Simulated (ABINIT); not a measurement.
# Excitons of FeAs2 (Lollingite) on ever denser meshes, part 3 of 3

Aim: the absorption spectrum of FeAs2 (Lollingite) with electron-hole interaction, and what each part of the kernel does.

ABINIT 10.8.3; LDA and many-body steps on it, plane waves. Known limits of the many-body steps: not at the basis limit; mesh may overstate the screening; no spin polarisation; d states lean on the start; no spin-orbit coupling; coarse k mesh; bindings not settled in the k mesh.

So far. Step 11 (Empty states on the mesh, 4×4×8 mesh, 82 bands): On this mesh the gap is 0.228 eV.

## 13. Negative scissors

Level of this step: Bethe-Salpeter equation on LDA with a scissors shift, plane waves, norm-conserving pseudopotentials (ABINIT).

run.abi reads:

```
acell 3*1.0 Angstrom
rprim 
  5.301200000000 0.000000000000 0.000000000000
  0.000000000000 5.985800000000 0.000000000000
  0.000000000000 0.000000000000 2.882200000000
ntypat 2
znucl 26 33
natom 6
typat 1 1 2 2 2 2
xred 
  0.000000000000 0.000000000000 -0.000000000000
  0.500000000000 0.500000000000 0.500000000000
  0.176300000000 0.362400000000 -0.000000000000
  0.823700000000 0.637600000000 -0.000000000000
  0.676300000000 0.137600000000 0.500000000000
  0.323700000000 0.862400000000 0.500000000000
pp_dirpath "pseudos"
pseudos "Fe.upf, As.upf"
ecut 65
ngkpt 2 2 4
nshiftk 1
shiftk 0 0 0
kptopt 1
chksymbreak 0
istwfk *1
occopt 1
irdwfk 1
optdriver 99
bs_calctype 1
mbpt_sciss -3.0 eV
bs_loband 54
nband 66
bs_exchange_term 1
bs_coulomb_term 11
bs_coupling 0
bs_algorithm 1
bs_freq_mesh 0 1 0.05 eV
zcut 0.15 eV
ecuteps 3.6
ecutwfn 32.5
inclvkb 2
irdscr 1
indata_prefix "in"
outdata_prefix "out"
tmpdata_prefix "tmp"
```

Command:

```sh
$ OMP_NUM_THREADS=1 mpirun -n 8 abinit run.abi > log
```

Numbers of over 12 decimals in the logs are rounded to 6 here.

Log:

```text
.Version 10.8.3 of ABINIT. v10.8.2 released Aug 2026.

 Symmetries : space group Pn n m (# 58); Bravais oP (primitive ortho.)
================================================================================
 Values of the parameters that define the memory need of the present run
     intxc =       0    ionmov =       0      iscf =       7    lmnmax =       6
     lnmax =       6     mgfft =      60  mpssoang =       3    mqgrid =    3001
     natom =       6  nloc_mem =       1    nspden =       1   nspinor =       1
    nsppol =       1      nsym =       8    n1xccc =    2501    ntypat =       2
    occopt =       1   xclevel =       1
-    mband =          66        mffmem =           1         mkmem =           2
       mpw =        5504          nfft =       97200          nkpt =          12
================================================================================
  Rough estimation (10% accuracy) of disk space for files :
================================================================================

--------------------------------------------------------------------------------
------------- Echo of variables that govern the present computation ------------
--------------------------------------------------------------------------------
 -outvars: echo values of preprocessed input variables --------
            acell      1.8897261259E+00  1.8897261259E+00  1.8897261259E+00 Bohr

     bs_algorithm           1
     bs_freq_mesh      0.00000000E+00  3.67493222E-02  1.83746611E-03 Hartree
        bs_loband          54
      chksymbreak           0
             ecut      3.25000000E+01 Hartree
          ecuteps      3.60000000E+00 Hartree
          ecutwfn      3.25000000E+01 Hartree
-          fftalg         312
           irdscr           1
[...]
- Fe Generated using ONCVPSP code by D. R. Hamann
- 26.00000  16.00000  180309                  znucl, zion, pspdat
12 -1012 2 -1 1408                            pspcod,pspxc,lmax,lloc,mmax
     nproj     2     2     2
  pspatm : epsatm=   14.62541472
         --- l  ekb(1:nproj) -->
[...]
pspatm: atomic psp has been read  and splines computed

- As Generated using ONCVPSP code by D. R. Hamann
- 33.00000  23.00000  180309                  znucl, zion, pspdat
12 -1012 2 -1 1326                            pspcod,pspxc,lmax,lloc,mmax
     nproj     2     2     2
  pspatm : epsatm=   24.70505022
         --- l  ekb(1:nproj) -->
[...]
1   -6.627970   -2.087645
             2  -10.058836   -4.332574
 pspatm: atomic psp has been read  and splines computed

   1.58808078E+04                                ecore*ucvol(ha*bohr**3)
--------------------------------------------------------------------------------

 ==== K-mesh for the wavefunctions ====
 Number of points in the irreducible wedge :    12
 Reduced coordinates and weights :

     1)     0.00000000E+00  0.00000000E+00  0.00000000E+00       0.06250
     2)     5.00000000E-01  0.00000000E+00  0.00000000E+00       0.06250
     3)     0.00000000E+00  5.00000000E-01  0.00000000E+00       0.06250
[...]
Together with  8 symmetry operations and time-reversal symmetry
 yields    16 points in the full Brillouin Zone.

 ==== Q-mesh for the screening function ====
 Number of points in the irreducible wedge :    12
 Reduced coordinates and weights :

[...]
2)     5.00000000E-01  0.00000000E+00  0.00000000E+00       0.06250
     3)     0.00000000E+00  5.00000000E-01  0.00000000E+00       0.06250

--- from the log ---
-----------------------------------
--------------------------------------------------------------------------

prterun has exited due to process rank 1 with PID 0 on node (host) calling
"abort". This may have caused other processes in the application to be
terminated by signals sent by prterun (as reported here).
--------------------------------------------------------------------------
```

Run time: 3.4 s. Hardware: 8 MPI ranks of Arm Neoverse V1, shared host; peak memory 0.91 GiB.

The run stopped with an error after 3.4 s.

The fault put into this input: negative scissors.

## 14. The runs together

Times are wall times on 8 MPI ranks of Arm Neoverse V1, shared host, good to a factor of about two.

```csv
run,mesh,transitions,broadening (eV),direct gap (eV),lowest state (eV),binding (eV),mesh cell's term (eV),tallest peak (eV),height,time
excitons,2×2×4,1792,0.15,0.734,0.586,0.149,0.134,2.80,38.3,98 s
triplet (no exchange term),2×2×4,1152,0.15,0.734,0.575,0.159,0.134,-,-,47 s
beyond Tamm-Dancoff,2×2×4,1152,0.15,0.734,0.580,0.154,0.134,2.80,37.0,2 min
model screening,2×2×4,1792,0.15,0.734,-,-,0.134,2.80,38.8,82 s
"denser, shifted k mesh (4×4×6)",4×4×6,6912,0.15,0.566,-,-,0.074,3.00,31.4,14 min
"denser, shifted k mesh (4×4×8)",4×4×8,6272,0.15,0.565,-,-,0.067,2.95,28.1,12 min
```

## 15. Summary of results

```json
{
  "excitons": "lowest state 0.586 eV (not settled in the k mesh)",
  "triplet (no exchange term)": "lowest state 0.575 eV (not settled in the k mesh)",
  "beyond Tamm-Dancoff": "lowest state 0.580 eV (not settled in the k mesh)",
  "model screening": "tallest peak 2.8 eV",
  "denser, shifted k mesh (4×4×6)": "tallest peak 3.0 eV",
  "denser, shifted k mesh (4×4×8)": "tallest peak 3.0 eV"
}
```

**Reading.** On the 2×2×4 mesh the lowest exciton lies at 0.586 eV, 0.149 eV below the direct gap; one cell of the mesh carries a screened Coulomb term of 0.13 eV by a cubic estimate, rough for this lattice, so this binding is not shown settled. That state is dark or weak; the first strong one lies at 0.610 eV. Bindings below are those of the lowest state. Triplet (no exchange term), against «excitons (2×2×4)»: the lowest state moves by −0.010 eV (keys changed: bs_loband, nband, bs_exchange_term and bs_freq_mesh). Triplets are dark. Beyond Tamm-Dancoff, against «excitons (2×2×4)»: the lowest state stays within 0.01 eV (keys changed: bs_loband, nband, bs_coupling and bs_freq_mesh). Model screening, against «excitons (2×2×4)»: the tallest peak stays (keys changed: bs_coulomb_term, bs_algorithm, irdscr, mdf_epsinf, irdden, bs_haydock_niter and bs_haydock_tol). Denser, shifted k mesh (4×4×6), against «model screening (2×2×4)»: the tallest peak goes from 2.80 eV to 3.00 eV (keys changed: ngkpt, shiftk, kptopt, bs_loband, nband, ecuteps and the band window). Denser, shifted k mesh (4×4×8), against «denser, shifted k mesh (4×4×6)»: the tallest peak goes from 3.00 eV to 2.95 eV (keys changed: ngkpt, bs_loband, nband and the band window). For «beyond Tamm-Dancoff» the program prints the energy to 0.01 eV alone, so further digits and smaller shifts mean nothing. A rigid shift treats all transitions alike. In the G0W0 table the openings from the upper filled bands to the empty bands at the same k run from −0.004 to +0.43 eV (median +0.16), where the shift is +0.16 eV, so peaks stand off by such differences. Lines within a few meV of each other can be one level split by numerical noise, or distinct levels. Screening is static and electronic alone, and only transitions inside the band window count. The 2×2×4 mesh is coarse for this cell, which bears on the long-range parts of exchange and screening. The runs have no spin polarisation. For a closed low-spin shell that is the natural state; where a d or f shell is open it is a constraint, and the gap is then not the crystal's own. With d states at the gap, one-shot GW leans hard on its start. The many-body steps are scalar-relativistic: spin-orbit coupling is not in them.

[Paths, hosts, dates, memory and timing lines, banners, echoed tables and standing remarks are left out of the program output.]

[Logs are printed without paths, hosts, clocks, repeated set-up lines and the standing remarks that a program may print on its own settings, such as how far it seeks lower states.]

[Runs of the session that timed out or met a known fault of the program may be left out.]

[Hosts, paths, dates, database ids (printed as entryN), source tags and the programs' standing remarks are cut or masked in the printed files.]

[G0W0 gaps are taken among the corrected bands and points alone; a level outside them can change the order at an edge.]

[Where the unnamed code stands beside ABINIT at settings called matched, ABINIT's density can come from a denser mesh and the files from another edition; pairs whose starting gaps differed by over 0.03 eV were left out, so agreement reads better than it is.]
